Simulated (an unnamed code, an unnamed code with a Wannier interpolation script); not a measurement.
**From a coarse GW mesh to bands everywhere: CaMg2Bi2 (P-3m1)**

Wanted: quasiparticle gap and band widths of CaMg2Bi2 (P-3m1) over the whole zone.

Method: LDA, Wannier functions and G0W0, plane waves, PAW, in the unnamed code.

### 1. The starting structure

It takes space group P-3m1 (No. 164, trigonal). The conventional cell has a = 4.730 Å, b = 4.730 Å, c = 7.680 Å, α = 90.00°, β = 90.00°, γ = 120.00°. Nearest to Ca lie 6 Bi at 3.30 Å. Nearest to Mg lie 4 Bi at 2.90 to 2.98 Å. Nearest to Bi lie 4 Mg at 2.90 to 2.98 Å and 3 Ca at 3.30 Å. Farther neighbours are not listed.

The cell and positions come from the Crystallography Open Database and are kept as given unless a step says otherwise. Spin-orbit coupling is left out unless a step names it. The default PAW set here is soft_2. Its files were made with PBE.

### 2. LDA bands

Levels along a band path, at the cheap level, show where the edges lie and whether the meshes to come will hold them.

This step: DFT, LDA, plane waves, PAW.

input.yaml reads:

```yaml
crystal:
  lattice:
    - [4.73, 0.0, 0.0]
    - [-2.365, 4.0963001599, 0.0]
    - [0.0, 0.0, 7.68]
  atoms:
    - { symbol: Ca, position: [0.0, 0.0, 0.0] }
    - { symbol: Mg, position: [0.3333333333, 0.6666666667, 0.6299] }
    - { symbol: Mg, position: [0.6666666667, 0.3333333333, 0.3701] }
    - { symbol: Bi, position: [0.3333333333, 0.6666666667, 0.2422] }
    - { symbol: Bi, position: [0.6666666667, 0.3333333333, 0.7578] }
kpoints:
  mp_grid: { grid: [6, 6, 2] }
  band_path:
    path:
      - [[0.0, 0.0, 0.0], [0.5, 0.0, 0.0], [0.33333333, 0.33333333, 0.0], [0.0, 0.0, 0.0], [0.0, 0.0, 0.5], [0.5, 0.0, 0.5], [0.33333333, 0.33333333, 0.5], [0.0, 0.0, 0.5]]
      - [[0.5, 0.0, 0.5], [0.5, 0.0, 0.0]]
      - [[0.33333333, 0.33333333, 0.5], [0.33333333, 0.33333333, 0.0]]
    npoints: 10
hamiltonian:
  xc: lda
scf:
  occupations: { method: fermi_dirac, width: 0.02 }
  n_extra_bands: 79
output:
  eigenvalues: true
  fatbands: true
  write_density: true
  write_potential: true
  elf: true
  volumetric_format: npy
```

The run is started by

```sh
> dft run input.yaml --threads 4 --pin off --max-ram 18432MiB --backend cpu --events-out ev --progress --plain --runs-dir out
```

Numbers of over 12 decimals in the logs are rounded to 6 here.

The program printed:

```text
scf.n_extra_bands = 79 over 30 filled bands (N_el = 60.0): the run solves 109 bands
Engine: dft, aarch64-unknown-linux-gnu
Pseudopotentials: kind: paw
Pseudopotential: Ca, paw, valence charge 10, recommended cutoff 420 eV (normal), Ca.paw
Pseudopotential: Mg, paw, valence charge 10, recommended cutoff 420 eV (normal), Mg.paw
Pseudopotential: Bi, paw, valence charge 15, recommended cutoff 420 eV (normal), Bi.paw
Functional definition: SPW92
  exchange = slater_x
  correlation = pw_c
Crystal: 5 atoms, lattice volume = 148.804 Å³
Basis set: ecut = 420 eV, 2875 PW (Γ)
Bands: 109, of which v1, the nominal top of the filled ones, is band 30 counted from 1 (29 counted from 0)
Symmetry: 12 space group operations
Space group: P-3m1 (ITA 164), of the structure as read, at distance tolerance 5.3e-5 Å
k-points: 14 of 72
Non-local potential: Ca, projectors of the file, l = 0: 3, l = 1: 2, l = 2: 2
Non-local potential: Mg, projectors of the file, l = 0: 3, l = 1: 2, l = 2: 1
Non-local potential: Bi, projectors of the file, l = 0: 2, l = 1: 2, l = 2: 2, l = 3: 2
PAW form: soft (Blöchl's): semilocal exchange-correlation on the pseudo side does not see the compensation charge
PAW frozen core: Ca, regenerated for the run's functional, and the local potential with it (the file was generated under x = pbe(κ = 0.804, μ = 0.219515), c = pbe(β = 0.066725))
PAW frozen core: Mg, regenerated for the run's functional, and the local potential with it (the file was generated under x = pbe(κ = 0.804, μ = 0.219515), c = pbe(β = 0.066725))
PAW frozen core: Bi, regenerated for the run's functional, and the local potential with it (the file was generated under x = pbe(κ = 0.804, μ = 0.219515), c = pbe(β = 0.066725))
PAW one-centre angular grid: Ca, 110 points (default); XC on 64 Gauss nodes
PAW one-centre angular grid: Mg, 110 points (default); XC on 64 Gauss nodes
PAW one-centre angular grid: Bi, 590 points (default); XC on 64 Gauss nodes
Initial density: superposition of atomic densities (neutral atoms: chi_scale 0, normalization atom), corrected by the library's trained network
Initial wavefunctions: pseudopotential atomic-orbital guess
Functional: x = slater, c = lda
SCF iter   1: F=—  HF=-29750.585686 eV  |F-HF|=—  |Δ(HF+E_count)|=         —  Δρ=4.73e-3  dr2=1.76e-2  ethr=1.77e-3  ⟨swp⟩=7.3  Hψ=7486  notcnv=0  defer=676
preconditioner: auto → Resta (q_TF=auto, 2.345 Å⁻¹)  ε∞=1.3  [insulator: Δε(μ)=0.462 eV  Ē_g=21.551 eV  σ=0.020 eV  W_gap=1.00  n_scr=34 (ndim 8)  ℏωp=12.2 eV  f_vac=0.023  D(μ)=0.00/eV (n_scr^D=0)  ε∞_Penn≈1.3]
SCF iter   2: F=—  HF=-29750.575919 eV  |F-HF|=—  |Δ(HF+E_count)|=   9.77e-3  Δρ=1.87e-3  dr2=3.40e-3  ethr=2.94e-5  ⟨swp⟩=2.1  Hψ=2292  notcnv=0  defer=999
SCF iter   3: F=—  HF=-29750.575502 eV  |F-HF|=—  |Δ(HF+E_count)|=   4.17e-4  Δρ=4.57e-4  dr2=1.11e-3  ethr=5.66e-6  ⟨swp⟩=2.0  Hψ=1052  notcnv=0  defer=999
SCF iter   4: F=—  HF=-29750.575371 eV  |F-HF|=—  |Δ(HF+E_count)|=   1.31e-4  Δρ=2.64e-4  dr2=4.05e-4  ethr=1.84e-6  ⟨swp⟩=2.9  Hψ=917  notcnv=0  defer=999
SCF iter   5: F=—  HF=-29750.575319 eV  |F-HF|=—  |Δ(HF+E_count)|=   5.20e-5  Δρ=1.26e-4  dr2=7.11e-5  ethr=6.74e-7  ⟨swp⟩=2.0  Hψ=578  notcnv=0  defer=999
SCF iter   6: F=—  HF=-29750.575336 eV  |F-HF|=—  |Δ(HF+E_count)|=   1.75e-5  Δρ=3.36e-5  dr2=6.05e-6  ethr=1.19e-7  ⟨swp⟩=2.0  Hψ=574  notcnv=0  defer=999
SCF iter   7: F=-29750.575336 eV  HF=-29750.575336 eV  |F-HF|=5.00e-9  |Δ(HF+E_count)|=   8.90e-7  Δρ=3.65e-6  dr2=1.45e-8  ethr=1.67e-10  ⟨swp⟩=13.4  Hψ=12051  notcnv=0
SCF 1 converged in 7 iterations: F = -29750.575336 eV  dr2 = 1.45e-8
[...]
NSCF: frozen V_eff on 93 k-points
SCF converged after 7 iterations
Free energy (F): -29750.575336 eV
Harris-Foulkes:  -29750.575336 eV  (|F-HF|=5.00e-9)
Internal energy: -29750.575335 eV  (E = F + TS)
E sigma→0 (E₀):  -29750.575335 eV
Entropy (-TS):   -0.000000 eV (-0.000 meV/atom)
Fermi energy:    7.677083 eV
--- Per-component energies (eV) ---
  E_band       = -1098.269372
  E_kinetic    = 1040.019815
  E_local      = -7405.352989  (includes V_loc(G=0)·N_el)
  E_nonlocal   = 1381.567082
  E_hartree    = 2561.126595
  E_xc         = -492.943857
  E_vxc        = -533.468524  (∫ρ·V_xc dr)
  E_paw        = -22066.256771  (= ΣΔE_a)
  E_vpaw       = -703.286305  (= ΣTr[D̂ρ^β])
  E_aug_tail   = -0.001067  (compensation charges beyond the density's cutoff)
  E_ewald      = -4769.308498
  E_core_change = 0.574355  (= ΣΔE_core)
  E_smearing   = -0.000000  (= −TS)
  E_closure    = 0.000000  (closes the sum)
  Σ components = -29750.575336   (vs F -29750.575336, Δ=0.00e0)
--- Band table (eV; the first three rows and the last of 14) ---
  k-point 0: bands = [... 26 lower, 6.2359, 7.3392, 7.3392, 7.4429, 7.9110, 8.3174, 9.4996, 9.7150, ... 75 higher]
  k-point 1: bands = [... 26 lower, 6.5403, 6.5403, 6.8402, 6.8402, 8.4205, 9.0724, 9.5871, 9.5871, ... 75 higher]
  k-point 2: bands = [... 26 lower, 5.7152, 6.0710, 6.9715, 7.0755, 8.9229, 8.9813, 9.7508, 10.0269, ... 75 higher]
  k-point 13: bands = [... 26 lower, 4.5516, 4.6347, 6.1718, 6.1718, 9.0799, 9.0799, 10.1489, 10.4932, ... 75 higher]
```

Wall time 19 s (4 threads of Arm Neoverse V2, shared host); peak memory 1 GiB; 74 s of CPU time.

The column dr2 measures how far the density is from self-consistency, as an energy; F and HF (Harris–Foulkes) agree once it is small.

This step gave:

- filled bands: 30
- gap: 0.4682 eV
- valence top at: Γ
- conduction bottom at: Γ
- least direct gap: 0.4682 eV

The gap is direct, at Γ.

Electronic bands along the path, in eV, zero at the top of the highest nominally filled band:

```tsv
point	band 27	band 28	band 29	band 30	band 31	band 32	band 33	band 34
Γ	-1.21	-0.10	-0.10	0.00	0.47	0.87	2.06	2.27
halfway	-2.42	-1.52	-0.76	-0.75	1.23	1.76	2.70	2.82
M	-2.62	-1.90	-1.79	-1.17	0.66	2.13	2.23	3.23
halfway	-2.61	-2.49	-1.89	-1.61	1.73	1.98	2.46	2.79
K	-3.42	-2.12	-2.12	-1.99	1.54	2.67	2.67	2.99
halfway	-2.81	-1.85	-1.19	-0.79	1.75	2.21	2.24	2.80
Γ	-1.21	-0.10	-0.10	0.00	0.47	0.87	2.06	2.27
halfway	-1.10	-1.10	-0.31	-0.31	0.91	1.45	2.21	2.21
A	-0.90	-0.90	-0.60	-0.60	0.98	1.63	2.14	2.14
halfway	-1.66	-1.57	-1.38	-0.95	1.33	2.01	2.20	2.64
L	-1.85	-1.78	-1.18	-1.13	1.14	1.23	1.51	2.10
halfway	-2.39	-2.25	-1.43	-1.13	1.39	1.65	2.38	2.50
H	-2.89	-2.81	-1.27	-1.27	1.64	1.64	2.71	3.05
halfway	-1.77	-1.53	-1.51	-1.45	1.82	1.94	2.26	2.71
A	-0.90	-0.90	-0.60	-0.60	0.98	1.63	2.14	2.14
jump to L	-1.85	-1.78	-1.18	-1.13	1.14	1.23	1.51	2.10
halfway	-2.30	-1.79	-1.43	-1.17	0.81	1.35	2.42	2.66
M	-2.62	-1.90	-1.79	-1.17	0.66	2.13	2.23	3.23
jump to H	-2.89	-2.81	-1.27	-1.27	1.64	1.64	2.71	3.05
halfway	-3.27	-2.29	-1.70	-1.70	2.03	2.14	2.14	3.04
K	-3.42	-2.12	-2.12	-1.99	1.54	2.67	2.67	2.99
```

ELF in the ac plane at fractional y = 0.333, with atoms of Mg and Bi within 0.2 Å of it. It is the smooth field of the valence electrons, not physical close to the nuclei.

Ten even steps from '0' (0.03) to '9' (0.60), each cell a mean:
```
00000257888752
20001589888986
52014898777789
84237987534679
95348975111478
96358975111478
95348976423679
84237987666789
63125898878898
42123689999986
32223455433554
44444420122023
66666411566204
87778613535415
98889822656217
98889960232049
99899983000269
99999874212468
88888752111246
45554421000123
11111111111111
00000012344320
```
Columns run along a (4.7 Å), rows up along c (7.7 Å). Atoms in or near the plane, at fractional coordinates: Mg at (0.67, 0.37), Bi at (0.67, 0.76).

Electrostatic potential energy in the ac plane at fractional y = 0.333, with atoms of Mg and Bi within 0.2 Å of it. With pseudopotentials it is smooth inside the atoms' cores, unlike the true potential.

Ten even steps from '0' (-75 eV) to '9' (11 eV), each cell a mean:
```
99999999999999
99999999999999
99999998767899
99999986212589
99999984000379
99999983000279
99999986201589
99999998656899
99999999989999
99999999999999
99999999999999
99999998777899
99999997423789
99999996201689
99999997413789
99999998767899
99999999989999
99999999999999
99999999999999
99999999999999
99999999999999
99999999999999
```
Columns run along a (4.7 Å; values clipped at the 3rd and 97th percentile), rows up along c (7.7 Å). Atoms in or near the plane, at fractional coordinates: Mg at (0.67, 0.37), Bi at (0.67, 0.76).

### 3. Wannier functions (Bi:6p Mg:3s) on 12×12×4

Localised functions give a small Hamiltonian that interpolates between mesh points at no cost.

This step: maximally localised Wannier functions, LDA, plane waves, PAW.

input.yaml, the sections that differ from step 2:

```yaml
kpoints:
  mp_grid: { grid: [6, 6, 2] }
scf:
  occupations: { method: fixed }
  n_extra_bands: 79
output:
  wannier:
    kmesh: [12, 12, 4]
    projections: [{ species: Bi, l: p, shell: 6 }, { species: Mg, l: s, shell: 3 }]
    minimise: true
    write_hr: true
    seedname: w
    conv_tol: 1.0e-07
    max_iter: 4000
    disentanglement:
      window: [2.97, 14.28]
      frozen_window: [2.97, 8.41]
      conv_tol: 1.0e-08
# crystal, hamiltonian: as in step 2
```

The program printed:

```text
[...]
Crystal: 5 atoms, lattice volume = 148.804 Å³
Basis set: ecut = 420 eV, 2875 PW (Γ)
Bands: 109, of which v1, the nominal top of the filled ones, is band 30 counted from 1 (29 counted from 0)
Symmetry: 12 space group operations
[...]
k-points: 14 of 72
[...]
SCF iter   1: F=—  HF=-29750.585858 eV  |F-HF|=—  |Δ(HF+E_count)|=         —  Δρ=4.72e-3  dr2=1.76e-2  ethr=1.77e-3  ⟨swp⟩=5.4  Hψ=5357  notcnv=0  defer=1033
[...]
SCF iter   7: F=-29750.575336 eV  HF=-29750.575336 eV  |F-HF|=1.73e-9  |Δ(HF+E_count)|=   7.65e-7  Δρ=3.60e-6  dr2=1.45e-8  ethr=1.67e-10  ⟨swp⟩=15.1  Hψ=14093  notcnv=0
SCF 1 converged in 7 iterations: F = -29750.575336 eV  dr2 = 1.45e-8
[...]
NSCF: frozen V_eff on 72 k-points
the Wannier pass solved 72 of the 576 points of its mesh, and has the states at the others by symmetry: states obtained by the crystal's operations at points that were solved too leave a residual of 7.06e-13 eV (read by the count's bands and the next), within 1.11e-5 eV
SCF converged after 7 iterations
Free energy (F): -29750.575336 eV
[...]
Internal energy: -29750.575336 eV  (E = F + TS)
E sigma→0 (E₀):  -29750.575336 eV
Fermi energy:    7.442883 eV
[...]
--- Band table (eV; the first three rows and the last of 14) ---
  k-point 0: bands = [... 26 lower, 6.2359, 7.3392, 7.3392, 7.4429, 7.9110, 8.3174, 9.4996, 9.7151, ... 75 higher]
  k-point 1: bands = [... 26 lower, 6.5403, 6.5403, 6.8402, 6.8402, 8.4205, 9.0724, 9.5872, 9.5872, ... 75 higher]
  k-point 2: bands = [... 26 lower, 5.7152, 6.0710, 6.9714, 7.0755, 8.9229, 8.9813, 9.7508, 10.0269, ... 75 higher]
  k-point 13: bands = [... 26 lower, 4.5516, 4.6347, 6.1718, 6.1718, 9.0799, 9.0799, 10.1490, 10.4932, ... 75 higher]
Wannier search: line search 1 of at most 4000: gauge-dependent spread (as the search counts it) 2.6109023 Å², largest recent change 1.3e1 Å² and fall left 7.6e-2 Å² against conv_tol 1.0e-7 Å², 0 stops escaped
```

Run time: 52 s. Hardware: 4 threads; peak memory 3.6 GiB.

w.win, one line in 2:

```text
! dft wannier90 interface
! states of the run's bands (counted from 1): 1-46
num_wann  = 8
conv_tol = 1e-7
dis_win_min = 2.97
dis_froz_min = 2.97
dis_num_iter = 10000
guiding_centres = true
write_hr = true
begin unit_cell_cart
        4.729999999999772                      0.0                      0.0
                      0.0                      0.0                     7.68

Ca                       0.0                      0.0                      0.0
Mg        0.6666666666666666       0.3333333333333333                   0.3701
Bi        0.6666666666666666       0.3333333333333333                   0.7578
```

Numbers from this step:

* gauge-invariant spread: 40.45 Å²
* diagonal spread: 0.2743 Å²
* off-diagonal spread: 1.520 Å²
* total spread: 42.24 Å²
* least projectability: 2.81e-6
* localisation steps: 26
* disentanglement steps: 1184
* r.m.s. interpolation error: 0.002817 eV
* r.m.s. error near the gap: 0.003603 eV

Near the gap the model misses directly solved bands by 3.6 meV r.m.s. and by 30 meV at most in the window tested. This tests the starting bands, not the corrections carried with them.

Wannier functions, by row:

```tsv
function	x (Å)	y (Å)	z (Å)	spread (Å²)	nearest atom	distance (Å)
1	0.049	2.759	2.242	4.746	Bi4	0.386
2	-0.091	2.831	1.994	4.901	Bi4	0.191
3	0.042	2.602	1.994	4.901	Bi4	0.19
4	2.414	1.338	5.438	4.746	Bi5	0.386
5	2.273	1.265	5.686	4.901	Bi5	0.191
6	2.407	1.494	5.686	4.901	Bi5	0.19
7	0	2.731	6.326	6.573	Mg2	1.489
8	2.365	1.366	1.354	6.573	Mg3	1.489
```

Frozen up to 0.97 eV; above it the model need not follow the bands. Electronic bands along the path, in eV, zero at the valence-band top:

```tsv
point	band 27	band 28	band 29	band 30	band 31	band 32
Γ	-1.21	-0.10	-0.10	0.00	0.47	0.87
halfway	-2.42	-1.52	-0.76	-0.75	1.57	2.56
M	-2.62	-1.90	-1.79	-1.17	0.66	2.56
halfway	-2.61	-2.49	-1.89	-1.61	2.06	3.40
K	-3.42	-2.12	-2.12	-1.99	3.85	3.85
halfway	-2.81	-1.85	-1.19	-0.79	2.55	2.86
Γ	-1.21	-0.10	-0.10	0.00	0.47	0.87
halfway	-1.10	-1.10	-0.31	-0.31	0.91	1.75
A	-0.90	-0.90	-0.60	-0.60	0.98	1.82
halfway	-1.66	-1.57	-1.38	-0.95	1.89	2.93
L	-1.85	-1.78	-1.18	-1.13	1.27	1.36
halfway	-2.39	-2.25	-1.43	-1.13	2.06	2.16
H	-2.89	-2.81	-1.27	-1.27	2.67	2.67
halfway	-1.77	-1.53	-1.51	-1.45	2.79	3.05
A	-0.90	-0.90	-0.60	-0.60	0.98	1.82
jump to L	-1.85	-1.78	-1.18	-1.13	1.27	1.36
halfway	-2.30	-1.79	-1.43	-1.17	0.81	2.01
M	-2.62	-1.90	-1.79	-1.17	0.66	2.56
jump to H	-2.89	-2.81	-1.27	-1.27	2.67	2.67
halfway	-3.27	-2.29	-1.70	-1.70	3.28	3.28
K	-3.42	-2.12	-2.12	-1.99	3.85	3.85
```

The same for Kohn-Sham, solved directly:

```tsv
point	band 27	band 28	band 29	band 30	band 31	band 32
Γ	-1.21	-0.10	-0.10	0.00	0.47	0.87
M	-2.62	-1.90	-1.79	-1.17	0.66	2.13
K	-3.42	-2.12	-2.12	-1.99	1.54	2.67
Γ	-1.21	-0.10	-0.10	0.00	0.47	0.87
A	-0.90	-0.90	-0.60	-0.60	0.98	1.63
L	-1.85	-1.78	-1.18	-1.13	1.14	1.23
H	-2.89	-2.81	-1.27	-1.27	1.64	1.64
A	-0.90	-0.90	-0.60	-0.60	0.98	1.63
L	-1.85	-1.78	-1.18	-1.13	1.14	1.23
M	-2.62	-1.90	-1.79	-1.17	0.66	2.13
H	-2.89	-2.81	-1.27	-1.27	1.64	1.64
K	-3.42	-2.12	-2.12	-1.99	1.54	2.67
```

The first set of electronic bands as a text plot (rows in eV):

```
    3.8 |          +++++                                        +
    3.4 |           + + +                                      +
    3.1 |              +++            +            ++         +
    2.7 |    ++  ++      ++          + +      ++++++++       +
    2.4 |   +  ++  +      ++                 ++      ++    ++
    2.1 |  +               +       ++++ +   +         ++  +
    1.7 |  ++               +   +++      + ++           ++
    1.4 | +                        +   ++ ++           +
    1.0 |+   ++   +          ++++++      +              ++
    0.7 |+     +++             +                          +++
    0.3 |                     +
    0.0 |**                 ****
   -0.4 |****              **  ***
   -0.7 |   *             ** *    ****                ***
   -1.0 | *  *****       ** * ***************** **   ********
   -1.4 |**** **  *     ** ***       ***** ************   *  *
   -1.7 | ** *******  *** ***         ******       **    **** **
   -2.1 |  **    ******  * *     *         **     **     *     **
   -2.4 |   *     *** ***         ***        *   **   *** **  *
   -2.8 |    ***** *      *          *        ****   *      **
   -3.1 |           * *****           *             *        **
   -3.5 |    *************        **** *           ******   *  **
   -3.8 |    ***   ** *** *      *    ****   *******      ** ***
   -4.1 |****   ***        ******        *****           ****
         Γ      M    K        Γ   A       L    H       A|L M|H  K
```

(Continued in part 2 of 2.)

[Paths, hosts, dates, memory and timing lines, banners, echoed tables and standing remarks are left out of the program output.]

[Logs are printed without paths, hosts, clocks, repeated set-up lines and the standing remarks that a program may print on its own settings, such as how far it seeks lower states.]

[Runs of the session that timed out or met a known fault of the program may be left out.]

[Hosts, paths, dates, database ids (printed as entryN), source tags and the programs' standing remarks are cut or masked in the printed files.]
